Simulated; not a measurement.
# Screened interactions in LiVS2 (P-3m1), part 2 of 2

How strongly is the local Coulomb interaction screened in LiVS2 (P-3m1)?

Non-magnetic LDA, then constrained RPA, plane waves, PAW.

So far. Step 3 (Constrained RPA: V t2g, bands v1 to c2, 6×6×4 mesh …): On the V t2g shell, screening brings the on-site interaction from 13.9 eV down to U = 2.09 eV.

## (4) Constrained RPA: V d, bands v1 to c4, 6×6×4 mesh, medium accuracy

Level of this step: constrained RPA on LDA, plane waves, PAW.

input.yaml

```yaml
crystal:
  lattice:
    - [2.39023305, 0.0, -2.39023305]
    - [-2.39023305, 2.39023305, 0.0]
    - [3.54383369, 3.54383369, 3.54383369]
  atoms:
    - { symbol: Li, position: [0.0, 0.0, 0.5] }
    - { symbol: V, position: [0.0, 0.0, 0.0] }
    - { symbol: S, position: [0.3333333333, 0.6666666667, 0.235] }
    - { symbol: S, position: [0.6666666667, 0.3333333333, 0.765] }
kpoints:
  mp_grid: { grid: [12, 12, 4] }
hamiltonian:
  xc: lda
scf:
  occupations: { method: gaussian, width: 0.08 }
  n_extra_bands: 19
  max_iter: 150
output:
  crpa:
    kmesh: [6, 6, 4]
    target_bands: [v1, c4]
    projections: [{ species: V, l: d, shell: 3 }]
  local_orbitals:
    kmesh: [6, 6, 4]
    orbitals: [{ species: V, l: d, shell: 3 }]
    window: { bands: [v1, c4] }
    seedname: lo
```

Started as:

```bash
dft run input.yaml --threads 4 --pin off --max-ram 9216MiB --backend cpu --events-out ev --progress --plain --runs-dir out
```

Numbers of over 12 decimals in the logs are rounded to 6 here.

The log of the run:

```text
[...]
Crystal: 4 atoms, lattice volume = 60.740 Å³
Basis set: ecut = 420 eV, 1185 PW (Γ)
Bands: 33, of which v1, the nominal top of the filled ones, is band 14 counted from 1 (13 counted from 0)
Symmetry: 12 space group operations
[...]
k-points: 69 of 576
[...]
SCF iter   1: F=—  HF=-4805.773651 eV  |F-HF|=—  |Δ(HF+E_count)|=         —  Δρ=8.28e-3  dr2=4.62e-2  ethr=1.77e-3  ⟨swp⟩=5.0  Hψ=10010  notcnv=0  defer=368
[...]
SCF iter   7: F=-4805.760364 eV  HF=-4805.760364 eV  |F-HF|=1.50e-8  |Δ(HF+E_count)|=   3.46e-7  Δρ=6.24e-6  dr2=3.38e-8  ethr=3.57e-10  ⟨swp⟩=7.0  Hψ=10324  notcnv=0
SCF 1 converged in 7 iterations: F = -4805.760364 eV  dr2 = 3.38e-8
[...]
cRPA screening: q 1/144
cRPA screening: q 2/144
cRPA screening: q 4/144 (q-point 3)
cRPA screening: q 5/144
cRPA screening: q 11/144 (q-point 6)
cRPA screening: q 17/144 (q-point 7)
cRPA screening: q 23/144 (q-point 8)
cRPA screening: q 29/144 (q-point 9)
cRPA screening: q 35/144 (q-point 10)
cRPA screening: q 41/144 (q-point 11)
cRPA screening: q 47/144 (q-point 12)
[...]
cRPA screening: q 125/144 (q-point 36)
cRPA screening: q 137/144 (q-point 57)
cRPA screening: q 139/144 (q-point 58)
cRPA screening: q 143/144 (q-point 59)
SCF converged after 7 iterations
Free energy (F): -4805.760364 eV
[...]
Internal energy: -4805.754901 eV  (E = F + TS)
E sigma→0 (E₀):  -4805.757633 eV
Entropy (-TS):   -0.005463 eV (-1.366 meV/atom)
Fermi energy:    8.907860 eV
[...]
--- Band table (eV; the first three rows and the last of 69) ---
  k-point 0: bands = [... 10 lower, 7.0141, 8.0538, 8.0538, 8.5144, 8.5144, 8.5390, 11.1099, 11.1099, ... 15 higher]
  k-point 1: bands = [... 10 lower, 6.0726, 8.0188, 8.0188, 8.5053, 8.5053, 8.9341, 11.1822, 11.1822, ... 15 higher]
  k-point 2: bands = [... 10 lower, 5.5888, 7.9858, 7.9858, 8.4943, 8.4943, 9.1265, 11.2566, 11.2566, ... 15 higher]
  k-point 68: bands = [... 10 lower, 4.7317, 5.4420, 5.4420, 9.1417, 9.1417, 9.1853, 11.0747, 11.0747, ... 15 higher]
[...]
χ-basis size per q: N_G = 213..228
[...]
Site 1, 3D, 5 of 5 d orbitals (Wannier functions 1, 2, 3, 4, 5; wannier90's mr 1, 2, 3, 4, 5):
      screened: U = 2.2719 eV, U' = 1.6108 eV, J = 0.3102 eV
      screened d-shell averages: U_bar = F0 = 1.7430 eV, J_bar = 0.4424 eV
      screened, to within: U = 4.2e-3 eV, U' = 4.2e-3 eV, J = 4.5e-4 eV
      screened d-shell averages, to within: U_bar = 3.5e-3 eV, J_bar = 6.5e-4 eV
      bare: V = 13.6430 eV, V' = 12.6815 eV, J = 0.4234 eV
      bare d-shell averages: V_bar = F0 = 12.8738 eV, J_bar = 0.6157 eV
[...]
```

Wall time 4.8 min (4 threads of Arm Neoverse V1, shared host); peak memory 0.64 GiB; 18 min of CPU time.

This step gave:

- U: 2.272 eV
- U prime (inter-orbital): 1.611 eV
- J: 0.3102 eV
- bare V: 13.64 eV
- bare J: 0.4234 eV
- stated bound on U: 0.004191 eV
- U over bare V: 0.1665
- electrons in the window: 2.000
- head of the constrained inverse dielectric matrix: 0.1241
- least eigenvalue of the projection's overlap: 0.4774
- target functions: 5
- bands in the sums: 36
- r.m.s. miss of the model bands: 0.02619 eV
- width of the target bands: 3.989 eV
- weight of the projected orbitals in the window: 0.7465

On the V d shell, screening brings the on-site interaction from 13.6 eV down to U = 2.27 eV.

Kanamori averages over each shell's functions. Crpa shells, by row:

```tsv
site	element	shell	orbitals	U (eV)	U' (eV)	J (eV)	bare V (eV)	bare V' (eV)	bare J (eV)	bound on U (eV)
2	V	3D	5	2.272	1.611	0.3102	13.64	12.68	0.4234	0.004191
```

Density-density elements U_iijj, eV. U matrix, by row:

```tsv
orbital	V2 dz2	V2 dxz	V2 dyz	V2 dx2-y2	V2 dxy
V2 dz2	1.989	1.687	1.687	1.342	1.458
V2 dxz	1.687	2.46	1.701	1.534	1.701
V2 dyz	1.687	1.701	2.46	1.534	1.701
V2 dx2-y2	1.342	1.534	1.534	1.989	1.764
V2 dxy	1.458	1.701	1.701	1.764	2.46
```

Exchange elements U_ijji, eV. J matrix, by row:

```tsv
orbital	V2 dz2	V2 dxz	V2 dyz	V2 dx2-y2	V2 dxy
V2 dz2	-	0.243	0.243	0.324	0.344
V2 dxz	0.243	-	0.373	0.31	0.373
V2 dyz	0.243	0.373	-	0.31	0.373
V2 dx2-y2	0.324	0.31	0.31	-	0.209
V2 dxy	0.344	0.373	0.373	0.209	-
```

Projected local orbitals of the target window. The electronic bands at the labelled points (eV, zero at the Fermi level; # counts the bands kept):

```tsv
point	#1	#2	#3	#4	#5
Γ	-0.39	-0.39	-0.37	2.20	2.20
halfway	-0.70	0.37	0.48	1.81	2.20
M	-0.89	0.46	0.89	2.25	2.43
halfway	-0.15	0.47	0.75	1.63	2.02
K	0.29	0.61	0.61	1.39	1.39
halfway	-0.39	0.29	0.65	1.45	2.28
Γ	-0.39	-0.39	-0.37	2.20	2.20
halfway	-0.40	-0.40	0.03	2.27	2.27
A	-0.41	-0.41	0.22	2.35	2.35
halfway	-0.62	0.48	0.76	1.51	1.96
L	-1.25	0.46	0.84	1.91	2.70
halfway	-0.54	0.48	0.68	1.63	2.67
H	0.23	0.23	0.28	2.17	2.17
halfway	-0.15	0.05	0.85	1.52	1.85
A	-0.41	-0.41	0.22	2.35	2.35
jump to L	-1.25	0.46	0.84	1.91	2.70
halfway	-1.02	0.46	0.87	2.16	2.49
M	-0.89	0.46	0.89	2.25	2.43
jump to H	0.23	0.23	0.28	2.17	2.17
halfway	0.28	0.39	0.39	1.77	1.77
K	0.29	0.61	0.61	1.39	1.39
```

The same for Kohn-Sham, solved directly:

```tsv
point	#1	#2	#3	#4	#5
Γ	-0.39	-0.39	-0.37	2.20	2.20
M	-0.89	0.46	0.89	2.25	2.43
K	0.29	0.61	0.61	1.39	1.39
Γ	-0.39	-0.39	-0.37	2.20	2.20
A	-0.41	-0.41	0.22	2.35	2.35
L	-1.25	0.46	0.84	1.91	2.70
H	0.23	0.23	0.28	2.17	2.17
A	-0.41	-0.41	0.22	2.35	2.35
L	-1.25	0.46	0.84	1.91	2.70
M	-0.89	0.46	0.89	2.25	2.43
H	0.23	0.23	0.28	2.17	2.17
K	0.29	0.61	0.61	1.39	1.39
```

The first set of electronic bands as a text plot (rows in eV, shown from -1.3 to 1.4 only):

```
    1.3 |           **
    1.2 |             ****
    1.1 |
    1.0 |
    0.9 |       **                                  **   ****
    0.8 |      *  **                  *******      *  *
    0.7 |     *     *  ****          *       *   **
    0.6 |    *      *****  *                  *                 *
    0.5 |     ******     *          *  ******** *      * ****  *
    0.3 |   **              *         *        *              *
    0.2 |            **   *       ** *                  *    ****
    0.1 |  *        *  *   * *   *             **    *
    0.0 |                   *                    **** *
   -0.1 | *        *    *           *             ** ***
   -0.2 |                    ** *             *     *  *
   -0.3 |*               *   ***   ***                  *
   -0.4 |**               *** ******  *
   -0.5 |  *      *                          *
   -0.6 |   *                          *
   -0.8 |    *
   -0.9 |     ****                                          *
   -1.0 |                               *   *              *
   -1.1 |                                *                *
   -1.2 |                                 **             *
         Γ       M   K         Γ   A       L   H        A|L M|H K
```

Onsite levels, by row:

```tsv
orbital	level less Fermi level (eV)
V2 dz2	1.858
V2 dxz	0.2438
V2 dyz	0.2438
V2 dx2-y2	1.858
V2 dxy	0.2438
```

Largest distinct elements between sites. Hoppings, by row:

```tsv
from	to	cell	distance (Å)	t (eV)
V2 dxz	V2 dxz	-1 0 0	3.38	-0.3219
V2 dz2	V2 dxy	0 -1 0	3.38	0.1685
V2 dyz	V2 dx2-y2	1 1 0	3.38	0.1459
V2 dx2-y2	V2 dx2-y2	0 2 0	6.761	0.1383
V2 dxy	V2 dxy	-1 0 0	3.38	0.0991
V2 dz2	V2 dz2	-2 -1 1	8.483	-0.0936
V2 dz2	V2 dz2	2 2 0	6.761	0.0904
V2 dx2-y2	V2 dx2-y2	0 -1 0	3.38	-0.0869
V2 dz2	V2 dyz	-1 -1 0	3.38	-0.0842
V2 dx2-y2	V2 dz2	-2 0 0	6.761	-0.083
V2 dz2	V2 dxy	2 1 0	5.855	0.0792
V2 dz2	V2 dz2	0 -1 0	3.38	0.0769
```

## (5) Constrained RPA: V t2g + anion p, bands v7 to c2, 6×6×4 mesh, medium accuracy

input.yaml, the sections that differ from step 4:

```yaml
output:
  crpa:
    kmesh: [6, 6, 4]
    target_bands: [v7, c2]
    projections:
      - { species: V, l: d, shell: 3, orbitals: [dxz, dyz, dxy] }
      - { species: S, l: p, shell: 3 }
  local_orbitals:
    kmesh: [6, 6, 4]
    orbitals:
      - { species: V, l: d, shell: 3, orbitals: [dxz, dyz, dxy] }
      - { species: S, l: p, shell: 3 }
    window: { bands: [v7, c2] }
    seedname: lo
# crystal, kpoints, hamiltonian, scf: as in step 4
```

The log of the run:

```text
[...]
Crystal: 4 atoms, lattice volume = 60.740 Å³
Basis set: ecut = 420 eV, 1185 PW (Γ)
Bands: 33, of which v1, the nominal top of the filled ones, is band 14 counted from 1 (13 counted from 0)
Symmetry: 12 space group operations
[...]
k-points: 69 of 576
[...]
SCF iter   1: F=—  HF=-4805.773651 eV  |F-HF|=—  |Δ(HF+E_count)|=         —  Δρ=8.28e-3  dr2=4.62e-2  ethr=1.77e-3  ⟨swp⟩=5.0  Hψ=10010  notcnv=0  defer=368
[...]
SCF iter   7: F=-4805.760364 eV  HF=-4805.760364 eV  |F-HF|=1.50e-8  |Δ(HF+E_count)|=   3.46e-7  Δρ=6.24e-6  dr2=3.38e-8  ethr=3.57e-10  ⟨swp⟩=7.0  Hψ=10324  notcnv=0
SCF 1 converged in 7 iterations: F = -4805.760364 eV  dr2 = 3.38e-8
[...]
cRPA screening: q 1/144
cRPA screening: q 2/144
cRPA screening: q 4/144 (q-point 3)
cRPA screening: q 5/144
cRPA screening: q 7/144 (q-point 6)
cRPA screening: q 9/144 (q-point 7)
cRPA screening: q 11/144 (q-point 8)
cRPA screening: q 13/144 (q-point 9)
cRPA screening: q 15/144 (q-point 10)
cRPA screening: q 17/144 (q-point 11)
cRPA screening: q 19/144 (q-point 12)
[...]
cRPA screening: q 25/144
[...]
cRPA screening: q 139/144 (q-point 84)
cRPA screening: q 141/144 (q-point 85)
cRPA screening: q 142/144 (q-point 86)
cRPA screening: q 144/144 (q-point 87)
SCF converged after 7 iterations
Free energy (F): -4805.760364 eV
[...]
Internal energy: -4805.754901 eV  (E = F + TS)
E sigma→0 (E₀):  -4805.757633 eV
Entropy (-TS):   -0.005463 eV (-1.366 meV/atom)
Fermi energy:    8.907860 eV
[...]
--- Band table (eV; the first three rows and the last of 69) ---
  k-point 0: bands = [... 10 lower, 7.0141, 8.0538, 8.0538, 8.5144, 8.5144, 8.5390, 11.1099, 11.1099, ... 15 higher]
  k-point 1: bands = [... 10 lower, 6.0726, 8.0188, 8.0188, 8.5053, 8.5053, 8.9341, 11.1822, 11.1822, ... 15 higher]
  k-point 2: bands = [... 10 lower, 5.5888, 7.9858, 7.9858, 8.4943, 8.4943, 9.1265, 11.2566, 11.2566, ... 15 higher]
  k-point 68: bands = [... 10 lower, 4.7317, 5.4420, 5.4420, 9.1417, 9.1417, 9.1853, 11.0747, 11.0747, ... 15 higher]
[...]
χ-basis size per q: N_G = 213..228
[...]
Each shell's averages of U are screened by what lies outside the whole window alone: parameters of one model of all the shells.
    Site 1, 3D, 3 of 5 d orbitals (Wannier functions 1, 2, 3; wannier90's mr 2, 3, 5):
      screened: U = 3.4399 eV, U' = 2.5174 eV, J = 0.4523 eV
      screened, to within: U = 7.8e-3 eV, U' = 7.8e-3 eV, J = 8.0e-4 eV
      bare: V = 16.6565 eV, V' = 15.4514 eV, J = 0.5935 eV
    Site 2, 3P, 3 of 3 p orbitals (Wannier functions 4, 5, 6; wannier90's mr 1, 2, 3):
      screened: U = 3.2289 eV, U' = 2.3790 eV, J = 0.3459 eV
      screened, to within: U = 4.2e-3 eV, U' = 4.2e-3 eV, J = 6.7e-4 eV
      bare: V = 11.4469 eV, V' = 9.9713 eV, J = 0.5580 eV
    Site 3, 3P, 3 of 3 p orbitals (Wannier functions 7, 8, 9; wannier90's mr 1, 2, 3):
      screened: U = 3.2289 eV, U' = 2.3790 eV, J = 0.3459 eV
      screened, to within: U = 4.2e-3 eV, U' = 4.2e-3 eV, J = 6.7e-4 eV
      bare: V = 11.4469 eV, V' = 9.9713 eV, J = 0.5580 eV
[...]
```

It took 24 min on 4 threads; peak memory 0.72 GiB.

This step gave:

* U: 3.440 eV
* U prime (inter-orbital): 2.517 eV
* J: 0.4523 eV
* bare V: 16.66 eV
* bare J: 0.5935 eV
* stated bound on U: 0.007733 eV
* U over bare V: 0.2065
* electrons in the window: 14.00
* head of the constrained inverse dielectric matrix: 0.1701
* least eigenvalue of the projection's overlap: 0.4730
* target functions: 9
* bands in the sums: 32
* r.m.s. miss of the model bands: 0.008753 eV
* width of the target bands: 7.408 eV
* weight of the projected orbitals in the window: 0.9479

On the V t2g shell, screening brings the on-site interaction from 16.7 eV down to U = 3.44 eV.

Kanamori averages over each shell's functions. Crpa shells, by row:

```tsv
site	element	shell	orbitals	U (eV)	U' (eV)	J (eV)	bare V (eV)	bare V' (eV)	bare J (eV)	bound on U (eV)
2	V	3D	3	3.44	2.517	0.4523	16.66	15.45	0.5935	0.007733
3	S	3P	3	3.229	2.379	0.3459	11.45	9.971	0.558	0.004183
4	S	3P	3	3.229	2.379	0.3459	11.45	9.971	0.558	0.004183
```

Projected local orbitals of the target window. The electronic bands at the labelled points (eV, zero at the Fermi level; # counts the bands kept):

```tsv
point	#4	#5	#6	#7	#8	#9
Γ	-1.89	-0.85	-0.85	-0.39	-0.39	-0.37
halfway	-3.28	-2.16	-2.10	-0.69	0.37	0.45
M	-3.98	-3.38	-2.55	-0.89	0.46	0.89
halfway	-3.99	-3.73	-3.58	-0.12	0.44	0.77
K	-4.04	-3.94	-3.94	0.29	0.61	0.61
halfway	-3.42	-3.02	-2.21	-0.39	0.29	0.65
Γ	-1.89	-0.85	-0.85	-0.39	-0.39	-0.37
halfway	-2.84	-0.89	-0.89	-0.40	-0.40	0.03
A	-3.32	-0.92	-0.92	-0.41	-0.41	0.22
halfway	-3.29	-2.87	-2.06	-0.63	0.46	0.76
L	-3.56	-2.79	-2.22	-1.25	0.46	0.84
halfway	-3.83	-3.31	-3.09	-0.56	0.47	0.66
H	-4.18	-3.47	-3.47	0.23	0.23	0.28
halfway	-3.30	-2.94	-2.84	-0.15	0.05	0.85
A	-3.32	-0.92	-0.92	-0.41	-0.41	0.22
jump to L	-3.56	-2.79	-2.22	-1.25	0.46	0.84
halfway	-3.48	-3.35	-2.38	-1.02	0.46	0.87
M	-3.98	-3.38	-2.55	-0.89	0.46	0.89
jump to H	-4.18	-3.47	-3.47	0.23	0.23	0.28
halfway	-4.11	-3.69	-3.69	0.28	0.39	0.39
K	-4.04	-3.94	-3.94	0.29	0.61	0.61
```

The same for Kohn-Sham, solved directly:

```tsv
point	#4	#5	#6	#7	#8	#9
Γ	-1.89	-0.85	-0.85	-0.39	-0.39	-0.37
M	-3.98	-3.38	-2.55	-0.89	0.46	0.89
K	-4.04	-3.94	-3.94	0.29	0.61	0.61
Γ	-1.89	-0.85	-0.85	-0.39	-0.39	-0.37
A	-3.32	-0.92	-0.92	-0.41	-0.41	0.22
L	-3.56	-2.79	-2.22	-1.25	0.46	0.84
H	-4.18	-3.47	-3.47	0.23	0.23	0.28
A	-3.32	-0.92	-0.92	-0.41	-0.41	0.22
L	-3.56	-2.79	-2.22	-1.25	0.46	0.84
M	-3.98	-3.38	-2.55	-0.89	0.46	0.89
H	-4.18	-3.47	-3.47	0.23	0.23	0.28
K	-4.04	-3.94	-3.94	0.29	0.61	0.61
```

The first set of electronic bands as a text plot (rows in eV):

```
    0.7 |    **************          *********   ******  ****   *
    0.4 |   ********** ******      ** ***********      **********
    0.1 | **        * **   ***   ** **         *********     *
   -0.2 |*         *    **   ****  **         *    ******
   -0.5 |****     *       *********  ***     *
   -0.8 |    *****             ****     *   *               *
   -1.1 |*                    *    *     ***            ****
   -1.4 | *                  *      *                  **
   -1.7 |****              ****     ***
   -2.0 |                   ** *       *              **
   -2.3 |  * **           *     *       ****         *   ***
   -2.7 |    * ***       * **        *     **        **     *
   -3.0 |     *         * *      *  ******* **     ** ** **
   -3.3 |**********    *  **************     **  ********   *
   -3.6 |**       **  *  * *  *         ***** ******     *** **
   -3.9 |  *    ****** **    *    **   *     **  * * *  *   *  **
   -4.2 |        *******  * *       *   ****** ** * *    *******
   -4.5 |   **  *   *  *   *         *           *     *
   -4.8 |     **      * ***           **      * *   ***
   -5.1 |    *************          ** **      *   *****     * **
   -5.4 |    **      ***  *       **     ***********    *********
   -5.7 |           *      *     *      *       **
   -6.0 |  **  ** **        *            *   **
   -6.4 |**      *           ****         ***            ****
         Γ       M   K         Γ   A       L   H        A|L M|H K
```

## (6) The windows together

Times are wall times on 4 threads of Arm Neoverse V1, shared host, good to a factor of about two.

```tsv
target	bands	functions	width (eV)	bare V (eV)	U (eV)	U′ (eV)	J (eV)	U/V	time
V t2g	v1–c2	3	2.16	13.91	2.09	1.39	0.34	0.15	2.1 min
V d	v1–c4	5	3.99	13.64	2.27	1.61	0.31	0.17	4.8 min
V t2g + anion p	v7–c2	9	7.41	16.66	3.44	2.52	0.45	0.21	24 min
```

## (7) Results

```json
{
 "V t2g": "U 2.09 eV, U′ 1.39 eV, J 0.34 eV, bare V 13.9 eV",
 "V d": "U 2.27 eV, U′ 1.61 eV, J 0.31 eV, bare V 13.6 eV",
 "V t2g + anion p": "U 3.44 eV, U′ 2.52 eV, J 0.45 eV, bare V 16.7 eV",
 "method": "constrained RPA on non-magnetic LDA, 6×6×4 mesh, static"
}
```

For V t2g, screening cuts the on-site interaction from 13.91 eV to 2.09 eV (15 %), while J goes only from 0.47 eV to 0.34 eV: the monopole is screened far more than the multipoles. U − 2J differs from U′ by +0.03 eV, so the Kanamori relation holds well. U is 0.97 times the width of the target bands. With the window V d U becomes 2.27 eV and the bare V 13.64 eV, so U/V goes from 0.15 to 0.17. With the window V t2g + anion p U becomes 3.44 eV and the bare V 16.66 eV, so U/V goes from 0.15 to 0.21. The parent state is non-magnetic and the interaction static (zero frequency); U depends on the window and the orbitals, so it belongs to this model alone. The bands cross the Fermi level under this constraint, which need not be the crystal's state: magnetic order, correlation or a lattice distortion may open a gap. A window that holds the anion p bands defines a model with explicit ligands; its U belongs to that model and is not the U of DFT+U.

[Paths, hosts, dates, memory and timing lines, banners, echoed tables and standing remarks are left out of the program output.]

[Logs are printed without paths, hosts, clocks, repeated set-up lines and the standing remarks that a program may print on its own settings, such as how far it seeks lower states.]

[Runs of the session that timed out or met a known fault of the program may be left out.]

[Hosts, paths, dates, database ids (printed as entryN), source tags and the programs' standing remarks are cut or masked in the printed files.]
